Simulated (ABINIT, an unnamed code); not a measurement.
# LiBr (Fm-3m): Bethe-Salpeter spectra with ABINIT, part 2 of 3

Aim: the absorption spectrum of LiBr (Fm-3m) with electron-hole interaction, and what each part of the kernel does.

ABINIT 10.8.3 and the unnamed code; PBE and many-body steps on it, plane waves. Known limits of the many-body steps: not at the basis limit; no spin-orbit coupling; bindings not settled in the k mesh.

So far. Step 4 (Self-energy, 6×6×6 mesh, 168 bands, screening to 209.5 …): The gap on the mesh goes from 4.94 eV to 7.11 eV, a correction of +2.17 eV. Step 5 (Excitons): The lowest state lies at 6.412 eV, 0.694 eV under the direct gap.

### 6. Triplet (no exchange term)

Level of this step: Bethe-Salpeter equation on PBE with a scissors shift, plane waves, norm-conserving pseudopotentials (ABINIT).

Input file run.abi:

```
acell 3*1.0 Angstrom
rprim 
  0.000000000000 2.750650000000 2.750650000000
  2.750650000000 0.000000000000 2.750650000000
  2.750650000000 2.750650000000 0.000000000000
ntypat 2
znucl 3 35
natom 2
typat 1 2
xred 
  0.000000000000 0.000000000000 0.000000000000
  0.500000000000 0.500000000000 0.500000000000
pp_dirpath "pseudos"
pseudos "Li.upf, Br.upf"
ecut 33
ngkpt 6 6 6
nshiftk 1
shiftk 0 0 0
kptopt 1
chksymbreak 0
istwfk *1
occopt 1
irdwfk 1
optdriver 99
bs_calctype 1
mbpt_sciss 2.168 eV
bs_loband 3
nband 7
bs_exchange_term 0
bs_coulomb_term 11
bs_coupling 0
bs_algorithm 1
bs_freq_mesh 0 11 0.1 eV
zcut 0.15 eV
ecuteps 4
ecutwfn 16.5
inclvkb 2
irdscr 1
indata_prefix "in"
outdata_prefix "out"
tmpdata_prefix "tmp"
```

On the command line:

```
OMP_NUM_THREADS=1 mpirun -n 8 abinit run.abi > log
```

Numbers of over 12 decimals in the logs are rounded to 6 here.

Log:

```text
.Version 10.8.3 of ABINIT. v10.8.2 released Aug 2026.

 Symmetries : space group Fm -3 m (#225); Bravais cF (face-center cubic)
[... echo of the input left out ...]
== DATASET  1 ==================================================================
-   mpi_nproc: 8, omp_nthreads: 1 (-1 if OMP is not activated)

--- !DatasetInfo
iteration_state: {dtset: 1, }
dimensions: {natom: 2, nkpt: 16, mband: 7, nsppol: 1, nspinor: 1, nspden: 1, mpw: 934, }
cutoff_energies: {ecut:  16.5, pawecutdg:  -1.0, }
electrons: {nelect:   1.00000000E+01, charge:   0.00000000E+00, occopt:   1.00000000E+00, tsmear:   1.00000000E-02, }

 Exciton: Calculation of dielectric properties by solving the Bethe-Salpeter equation
 in frequency domain and reciprocal space on a transitions basis set.
 Based on a program developed by L. Reining, V. Olevano, F. Sottile,
 S. Albrecht, and G. Onida. Incorporated in ABINIT by M. Giantomassi.

.Using double precision arithmetic ; gwpc =  8

[... cell and pseudopotentials left out ...]
--------------------------------------------------------------------------------

 ==== K-mesh for the wavefunctions ====
 Number of points in the irreducible wedge :    16
[... list of points left out ...]
 Together with 48 symmetry operations and time-reversal symmetry
 yields   216 points in the full Brillouin Zone.

 ==== Q-mesh for the screening function ====
 Number of points in the irreducible wedge :    16
[... list of points left out ...]
 Together with 48 symmetry operations and time-reversal symmetry
 yields   216 points in the full Brillouin Zone.

 vcoul_init : cutoff-mode = AUXILIARY_FUNCTION
 q-points for optical limit:   1
     1)      0.000010    0.000020    0.000030
 setmesh: FFT mesh size selected  =    20x   20x   20
[...]
average of density, n =  0.035583
 r_s =    1.8861
 omega_plasma =   18.1960 [eV]

. Writing resonant excitonic Hamiltonian on file out_BSR; file size=   0.01 [Gb].
 Direct diagonalization of the resonant excitonic Hamiltonian, Matrix size= 1296
. Using LAPACK sequential version.
 Excitonic eigenvalues in eV up to n=   32
   6.38386   6.38976   6.39029   6.94158   6.97113   6.97351   7.29743   7.29744
   7.30073   7.30125   7.30126   7.31860   7.32466   7.32513   7.34665   7.34681
   7.36353   7.36355   7.36368   7.38311   7.39573   7.39617   7.40935   7.41089
   7.41101   7.43501   7.43502   7.58502   7.58546   7.61667   7.62810   7.62832

 First excitonic eigenvalue=    6.38 [eV]
 Last  excitonic eigenvalue=   13.09 [eV]

 GW  direct gap       7.11  0.00 [eV]
 EXC direct gap       6.38  0.00 [eV]
 EXC binding energy   0.72  0.00 [eV]

 Excitonic eigenvalues up to the GW energy gap [eV]
  1 (  6.38  0.00)
  2 (  6.39  0.00)
  3 (  6.39  0.00)
  4 (  6.94  0.00)
  5 (  6.97  0.00)
  6 (  6.97  0.00)

 Macroscopic dielectric function:
 omega [eV] <KS_RPA_nlf>  <GW_RPA_nlf>  <BSE>
   0.0000   2.9375   0.0000   2.5063   0.0000   2.8275   0.0000
   0.1000   2.9378   0.0011   2.5065   0.0005   2.8277   0.0009
   0.2000   2.9389   0.0021   2.5070   0.0010   2.8286   0.0018
[...]
0.8000   2.9603   0.0087   2.5166   0.0039   2.8465   0.0072
   0.9000   2.9665   0.0099   2.5194   0.0044   2.8516   0.0082

 Writing KS-RPA macroscopic dielectric function without local fields to file: out_RPA_NLF_MDF
 Writing GW-RPA macroscopic dielectric function without local fields to file: out_GW_NLF_MDF
 Writing EXC Macroscopic dielectric function to file: out_EXC_MDF

== END DATASET(S) ==============================================================
================================================================================

 -outvars: echo values of variables after computation  --------
           etotal      0.0000000000E+00
            nband           7
             nkpt          16
          spgroup         225
 [... the other variables as echoed above ...]

 Calculation completed.
```

The lowest triplet lies at 6.384 eV; without spin-orbit coupling triplets are dark, so no spectrum is read.

### 7. Beyond Tamm-Dancoff

run.abi, as its differences from that of step 6:

```diff
@@ -26,7 +26,7 @@
 mbpt_sciss 2.168 eV
-bs_loband 3
+bs_loband 4
 nband 7
-bs_exchange_term 0
+bs_exchange_term 1
 bs_coulomb_term 11
-bs_coupling 0
+bs_coupling 1
 bs_algorithm 1
```

Log:

```text
.Version 10.8.3 of ABINIT. v10.8.2 released Aug 2026.

 Symmetries : space group Fm -3 m (#225); Bravais cF (face-center cubic)
[... echo of the input left out ...]
== DATASET  1 ==================================================================
-   mpi_nproc: 8, omp_nthreads: 1 (-1 if OMP is not activated)

--- !DatasetInfo
iteration_state: {dtset: 1, }
dimensions: {natom: 2, nkpt: 16, mband: 7, nsppol: 1, nspinor: 1, nspden: 1, mpw: 934, }
cutoff_energies: {ecut:  16.5, pawecutdg:  -1.0, }
electrons: {nelect:   1.00000000E+01, charge:   0.00000000E+00, occopt:   1.00000000E+00, tsmear:   1.00000000E-02, }

 Exciton: Calculation of dielectric properties by solving the Bethe-Salpeter equation
 in frequency domain and reciprocal space on a transitions basis set.
 Based on a program developed by L. Reining, V. Olevano, F. Sottile,
 S. Albrecht, and G. Onida. Incorporated in ABINIT by M. Giantomassi.

.Using double precision arithmetic ; gwpc =  8

[... cell and pseudopotentials left out ...]
--------------------------------------------------------------------------------

 ==== K-mesh for the wavefunctions ====
 Number of points in the irreducible wedge :    16
[... list of points left out ...]
 Together with 48 symmetry operations and time-reversal symmetry
 yields   216 points in the full Brillouin Zone.

 ==== Q-mesh for the screening function ====
 Number of points in the irreducible wedge :    16
[... list of points left out ...]
 Together with 48 symmetry operations and time-reversal symmetry
 yields   216 points in the full Brillouin Zone.

 vcoul_init : cutoff-mode = AUXILIARY_FUNCTION
 q-points for optical limit:   1
     1)      0.000010    0.000020    0.000030
 setmesh: FFT mesh size selected  =    20x   20x   20
[...]
q = (  0.000000  0.955265  0.000000) [r.l.u.]
 q = (  0.000000  0.000000  0.955265) [r.l.u.]
 q = (  0.000000  0.827283  0.827283) [r.l.u.]
 q = (  0.827283  0.000000  0.827283) [r.l.u.]
 q = (  0.827283  0.827283  0.000000) [r.l.u.]
 Number of electrons calculated from density =    9.9947; Expected =   10.0000
 average of density, n =  0.035583
 r_s =    1.8861
 omega_plasma =   18.1960 [eV]

. Writing resonant excitonic Hamiltonian on file out_BSR; file size=   0.01 [Gb].
. Writing coupling excitonic Hamiltonian on file out_BSC; file size=   0.01 [Gb].
. Direct diagonalization of the full excitonic Hamiltonian, Matrix size= 1728
. Using LAPACK sequential version to solve FHv = ev with H positive definite.
 First excitonic eigenvalue:    6.44 [eV].
 Last  excitonic eigenvalue:   13.06 [eV].

 GW  direct gap       7.11  0.00 [eV]
 EXC direct gap       6.44  0.00 [eV]
 EXC binding energy   0.67  0.00 [eV]

 Excitonic eigenvalues up to the GW energy gap [eV]
865 (  6.44  0.00)
866 (  6.44  0.00)
867 (  7.01  0.00)
868 (  7.08  0.00)
869 (  7.08  0.00)

 Macroscopic dielectric function:
 omega [eV] <KS_RPA_nlf>  <GW_RPA_nlf>  <BSE>
   0.0000   2.7842   0.0000   2.3824   0.0000   2.5599  -0.0000
   0.1000   2.7846   0.0010   2.3825   0.0005   2.5601   0.0007
   0.2000   2.7856   0.0020   2.3830   0.0009   2.5608   0.0014
[...]
0.8000   2.8058   0.0082   2.3921   0.0037   2.5752   0.0058
   0.9000   2.8117   0.0093   2.3947   0.0041   2.5793   0.0066

 Writing KS-RPA macroscopic dielectric function without local fields to file: out_RPA_NLF_MDF
 Writing GW-RPA macroscopic dielectric function without local fields to file: out_GW_NLF_MDF
 Writing EXC Macroscopic dielectric function to file: out_EXC_MDF

== END DATASET(S) ==============================================================
================================================================================

 -outvars: echo values of variables after computation  --------
           etotal      0.0000000000E+00
            nband           7
             nkpt          16
          spgroup         225
 [... the other variables as echoed above ...]

 Calculation completed.
```

This step gave:

* direct gap of the transition levels: 7.106 eV
* transitions in the window: 864
* lowest state: 6.44 eV
* binding of the lowest state below the direct gap: 0.6660 eV
* Coulomb term of one mesh cell: 0.6204 eV

The binding is 1.1 times the screened Coulomb term of one mesh cell (0.62 eV), so it is not shown settled.

The lowest state lies at 6.440 eV, 0.666 eV under the direct gap.

### 8. RPA with local fields (no direct term)

run.abi, as its differences from that of step 7:

```diff
@@ -26,9 +26,9 @@
 mbpt_sciss 2.168 eV
-bs_loband 4
-nband 7
+bs_loband 3
+nband 8
 bs_exchange_term 1
-bs_coulomb_term 11
-bs_coupling 1
-bs_algorithm 1
-bs_freq_mesh 0 11 0.1 eV
+bs_coulomb_term 0
+bs_coupling 0
+bs_algorithm 2
+bs_freq_mesh 0 13 0.1 eV
 zcut 0.15 eV
@@ -38,2 +38,4 @@
 irdscr 1
+bs_haydock_niter 300
+bs_haydock_tol -0.02 0
 indata_prefix "in"
```

Log:

```text
.Version 10.8.3 of ABINIT. v10.8.2 released Aug 2026.

 Symmetries : space group Fm -3 m (#225); Bravais cF (face-center cubic)
[... echo of the input left out ...]
== DATASET  1 ==================================================================
-   mpi_nproc: 8, omp_nthreads: 1 (-1 if OMP is not activated)

--- !DatasetInfo
iteration_state: {dtset: 1, }
dimensions: {natom: 2, nkpt: 16, mband: 8, nsppol: 1, nspinor: 1, nspden: 1, mpw: 934, }
cutoff_energies: {ecut:  16.5, pawecutdg:  -1.0, }
[...]
0.1000   3.3139   0.0012   2.8140   0.0005   2.3614  -0.0319
   0.2000   3.3151   0.0024   2.8145   0.0011   2.3840  -0.0519
[...]
0.8000   3.3389   0.0097   2.8255   0.0044   2.4763  -0.0177
   0.9000   3.3458   0.0110   2.8286   0.0050   2.4796  -0.0066

== END DATASET(S) ==============================================================
================================================================================

 -outvars: echo values of variables after computation  --------
           etotal      0.0000000000E+00
            nband           8
             nkpt          16
          spgroup         225
 [... the other variables as echoed above ...]

 Calculation completed.
```

Numbers from this step:

* direct gap of the transition levels: 7.106 eV
* transitions in the window: 1944

### 9. Dielectric constant by perturbation theory

This step: unnamed code; DFT, PBE, linear response to an electric field, plane waves, PAW.

ε∞ sets how strongly the crystal screens. Perturbation theory gives it with local fields and without a sum over empty bands.

Input file input.yaml:

```yaml
crystal:
  lattice:
    - [0.0, 2.75065, 2.75065]
    - [2.75065, 0.0, 2.75065]
    - [2.75065, 2.75065, 0.0]
  atoms:
    - { symbol: Li, position: [0.0, 0.0, 0.0] }
    - { symbol: Br, position: [0.5, 0.5, 0.5] }
kpoints:
  mp_grid: { grid: [6, 6, 6] }
hamiltonian:
  xc: pbe
scf:
  occupations: { method: fixed }
dielectric: {}
```

On the command line:

```
dft run input.yaml --threads 8 --pin off --max-ram 14745MiB --backend cpu --events-out ev --progress --plain --runs-dir out
```

Log:

```text
Engine: dft, x86_64-unknown-linux-gnu
Pseudopotentials: kind: paw
Pseudopotential: Li, paw, valence charge 3, recommended cutoff 420 eV (normal), Li.paw
Pseudopotential: Br, paw, valence charge 7, recommended cutoff 420 eV (normal), Br.paw
Functional definition: PBE
  parameter kappa = 0.804
  parameter beta = 0.066725
  exchange = pbe_x(kappa = kappa, mu = beta*pi^2/3)
  correlation = pbe_c(beta = beta)
[...]
site 0:
         1.23943   -0.00000   -0.00000
         0.00000    1.23943   -0.00000
         0.00000   -0.00000    1.23943
    site 1:
        -1.23943    0.00000    0.00000
        -0.00000   -1.23943    0.00000
        -0.00000    0.00000   -1.23943
  Z* charge neutrality: 4.498e-4 e pre-enforcement
  solved inside a basis spanned on kpoints, on 6×6×6 k-points, its susceptibility summed on 10×10×10: ε∞ is read to err by 7.8e-3, Z* by 7.7e-3 e (field_mesh: kpoints solves on kpoints); Z* is corrected for what the basis lacks
[key lines of the parts left out:]
SCF converged after 6 iterations
Free energy (F): -2990.959037 eV
Fermi energy:    2.040127 eV
```

Run time: 2.1 s. Hardware: 8 threads; peak memory 0.41 GiB; 12 s of CPU time.

The field response gives a mean ε∞ of 3.42, which the model screening below takes as its input.

### 10. Model screening

This step: ABINIT 10.8.3; Bethe-Salpeter equation on PBE with a scissors shift, plane waves, norm-conserving pseudopotentials.

run.abi, as its differences from that of step 8:

```diff
@@ -29,3 +29,3 @@
 bs_exchange_term 1
-bs_coulomb_term 0
+bs_coulomb_term 21
 bs_coupling 0
@@ -37,3 +37,4 @@
 inclvkb 2
-irdscr 1
+mdf_epsinf 3.42
+irdden 1
 bs_haydock_niter 300
```

On the command line:

```
OMP_NUM_THREADS=1 mpirun -n 8 abinit run.abi > log
```

Log:

```text
.Version 10.8.3 of ABINIT. v10.8.2 released Aug 2026.

 Symmetries : space group Fm -3 m (#225); Bravais cF (face-center cubic)
[... echo of the input left out ...]
== DATASET  1 ==================================================================
-   mpi_nproc: 8, omp_nthreads: 1 (-1 if OMP is not activated)

--- !DatasetInfo
iteration_state: {dtset: 1, }
dimensions: {natom: 2, nkpt: 16, mband: 8, nsppol: 1, nspinor: 1, nspden: 1, mpw: 934, }
cutoff_energies: {ecut:  16.5, pawecutdg:  -1.0, }
[...]
0.1000   3.3139   0.0012   2.8140   0.0005   3.0191   0.0008
   0.2000   3.3151   0.0024   2.8145   0.0011   3.0199   0.0016
[...]
0.8000   3.3389   0.0097   2.8255   0.0044   3.0360   0.0065
   0.9000   3.3458   0.0110   2.8286   0.0050   3.0406   0.0074

== END DATASET(S) ==============================================================
================================================================================

 -outvars: echo values of variables after computation  --------
           etotal      0.0000000000E+00
            nband           8
             nkpt          16
          spgroup         225
 [... the other variables as echoed above ...]

 Calculation completed.
```

Numbers from this step:

* direct gap of the transition levels: 7.106 eV
* transitions in the window: 1944
* Coulomb term of one mesh cell: 0.5746 eV

### 11. Empty states on the mesh, 6×6×6 mesh, 19 bands

This step: DFT, PBE, plane waves, norm-conserving pseudopotentials.

Input file run.abi:

```
acell 3*1.0 Angstrom
rprim 
  0.000000000000 2.750650000000 2.750650000000
  2.750650000000 0.000000000000 2.750650000000
  2.750650000000 2.750650000000 0.000000000000
ntypat 2
znucl 3 35
natom 2
typat 1 2
xred 
  0.000000000000 0.000000000000 0.000000000000
  0.500000000000 0.500000000000 0.500000000000
pp_dirpath "pseudos"
pseudos "Li.upf, Br.upf"
ecut 33
ngkpt 6 6 6
nshiftk 1
shiftk 0.11 0.21 0.31
kptopt 3
chksymbreak 0
iscf -2
irdden 1
istwfk *1
nband 19
nbdbuf 4
tolwfr 1e-09
nstep 60
prtvol 0
indata_prefix "in"
outdata_prefix "out"
tmpdata_prefix "tmp"
```

Log:

```text
.Version 10.8.3 of ABINIT. v10.8.2 released Aug 2026.

 Symmetries : space group Fm -3 m (#225); Bravais cF (face-center cubic)
[... echo of the input left out ...]
== DATASET  1 ==================================================================
-   mpi_nproc: 8, omp_nthreads: 1 (-1 if OMP is not activated)

--- !DatasetInfo
iteration_state: {dtset: 1, }
dimensions: {natom: 2, nkpt: 216, mband: 19, nsppol: 1, nspinor: 1, nspden: 1, mpw: 2596, }
cutoff_energies: {ecut:  33.0, pawecutdg:  -1.0, }
[...]
-1.60725   -0.47052    0.02018    0.02211    0.02267    0.20733    0.40407    0.40918
   0.41006    0.45345    0.47139    0.47628    0.51511    0.53143    0.54243    0.84033
   1.07280    1.07645    1.10069
 prteigrs : prtvol=0 or 1, do not print more k-points.

== END DATASET(S) ==============================================================
================================================================================

 -outvars: echo values of variables after computation  --------
            nband          19
             nkpt         216
          spgroup         225
 [... the other variables as echoed above ...]

 Calculation completed.
```

Numbers from this step:

```
gap                                                           : 5.025 eV
k of the valence top                                          : 0.0183, 0.035, 0.0517
k of the conduction bottom                                    : 0.0183, 0.035, 0.0517
least direct gap                                              : 5.025 eV
k points computed                                             : 216
lowest point of the top converged band, above the valence top : 14.14 eV
```

On this mesh the gap is 5.025 eV.

### 12. Shifted k mesh (6×6×6)

This step: Bethe-Salpeter equation on PBE with a scissors shift, plane waves, norm-conserving pseudopotentials.

run.abi, as its differences from that of step 11:

```diff
@@ -20,10 +20,23 @@
 chksymbreak 0
-iscf -2
+istwfk *1
+occopt 1
+irdwfk 1
+optdriver 99
+bs_calctype 1
+mbpt_sciss 2.168 eV
+bs_loband 3
+nband 9
+bs_exchange_term 1
+bs_coulomb_term 21
+bs_coupling 0
+bs_algorithm 2
+bs_freq_mesh 0 13 0.1 eV
+zcut 0.15 eV
+ecuteps 3
+ecutwfn 16.5
+inclvkb 2
+mdf_epsinf 3.42
 irdden 1
-istwfk *1
-nband 19
-nbdbuf 4
-tolwfr 1e-09
-nstep 60
-prtvol 0
+bs_haydock_niter 300
+bs_haydock_tol -0.02 0
 indata_prefix "in"
```

Log:

```text
.Version 10.8.3 of ABINIT. v10.8.2 released Aug 2026.

 Symmetries : space group Fm -3 m (#225); Bravais cF (face-center cubic)
[... echo of the input left out ...]
== DATASET  1 ==================================================================
-   mpi_nproc: 8, omp_nthreads: 1 (-1 if OMP is not activated)

--- !DatasetInfo
iteration_state: {dtset: 1, }
dimensions: {natom: 2, nkpt: 216, mband: 9, nsppol: 1, nspinor: 1, nspden: 1, mpw: 917, }
cutoff_energies: {ecut:  16.5, pawecutdg:  -1.0, }
[...]
0.1000   3.4559   0.0012   2.9352   0.0006   3.2500   0.0009
   0.2000   3.4571   0.0024   2.9357   0.0011   3.2510   0.0019
[...]
0.8000   3.4814   0.0098   2.9470   0.0046   3.2697   0.0076
   0.9000   3.4883   0.0111   2.9503   0.0051   3.2751   0.0086

== END DATASET(S) ==============================================================
================================================================================

 -outvars: echo values of variables after computation  --------
           etotal      0.0000000000E+00
            nband           9
             nkpt         216
          spgroup         225
 [... the other variables as echoed above ...]

 Calculation completed.
```

Numbers from this step:

| Quantity | Value |
| --- | --- |
| direct gap of the transition levels | 7.193 eV |
| transitions in the window | 2592 |
| Coulomb term of one mesh cell | 0.5746 eV |

[end of part 2 of 3]

[Paths, hosts, dates, memory and timing lines, banners, echoed tables and standing remarks are left out of the program output.]

[Logs are printed without paths, hosts, clocks, repeated set-up lines and the standing remarks that a program may print on its own settings, such as how far it seeks lower states.]

[Runs of the session that timed out or met a known fault of the program may be left out.]

[Hosts, paths, dates, database ids (printed as entryN), source tags and the programs' standing remarks are cut or masked in the printed files.]

[G0W0 gaps are taken among the corrected bands and points alone; a level outside them can change the order at an edge.]

[Where the unnamed code stands beside ABINIT at settings called matched, ABINIT's density can come from a denser mesh and the files from another edition; pairs whose starting gaps differed by over 0.03 eV were left out, so agreement reads better than it is.]
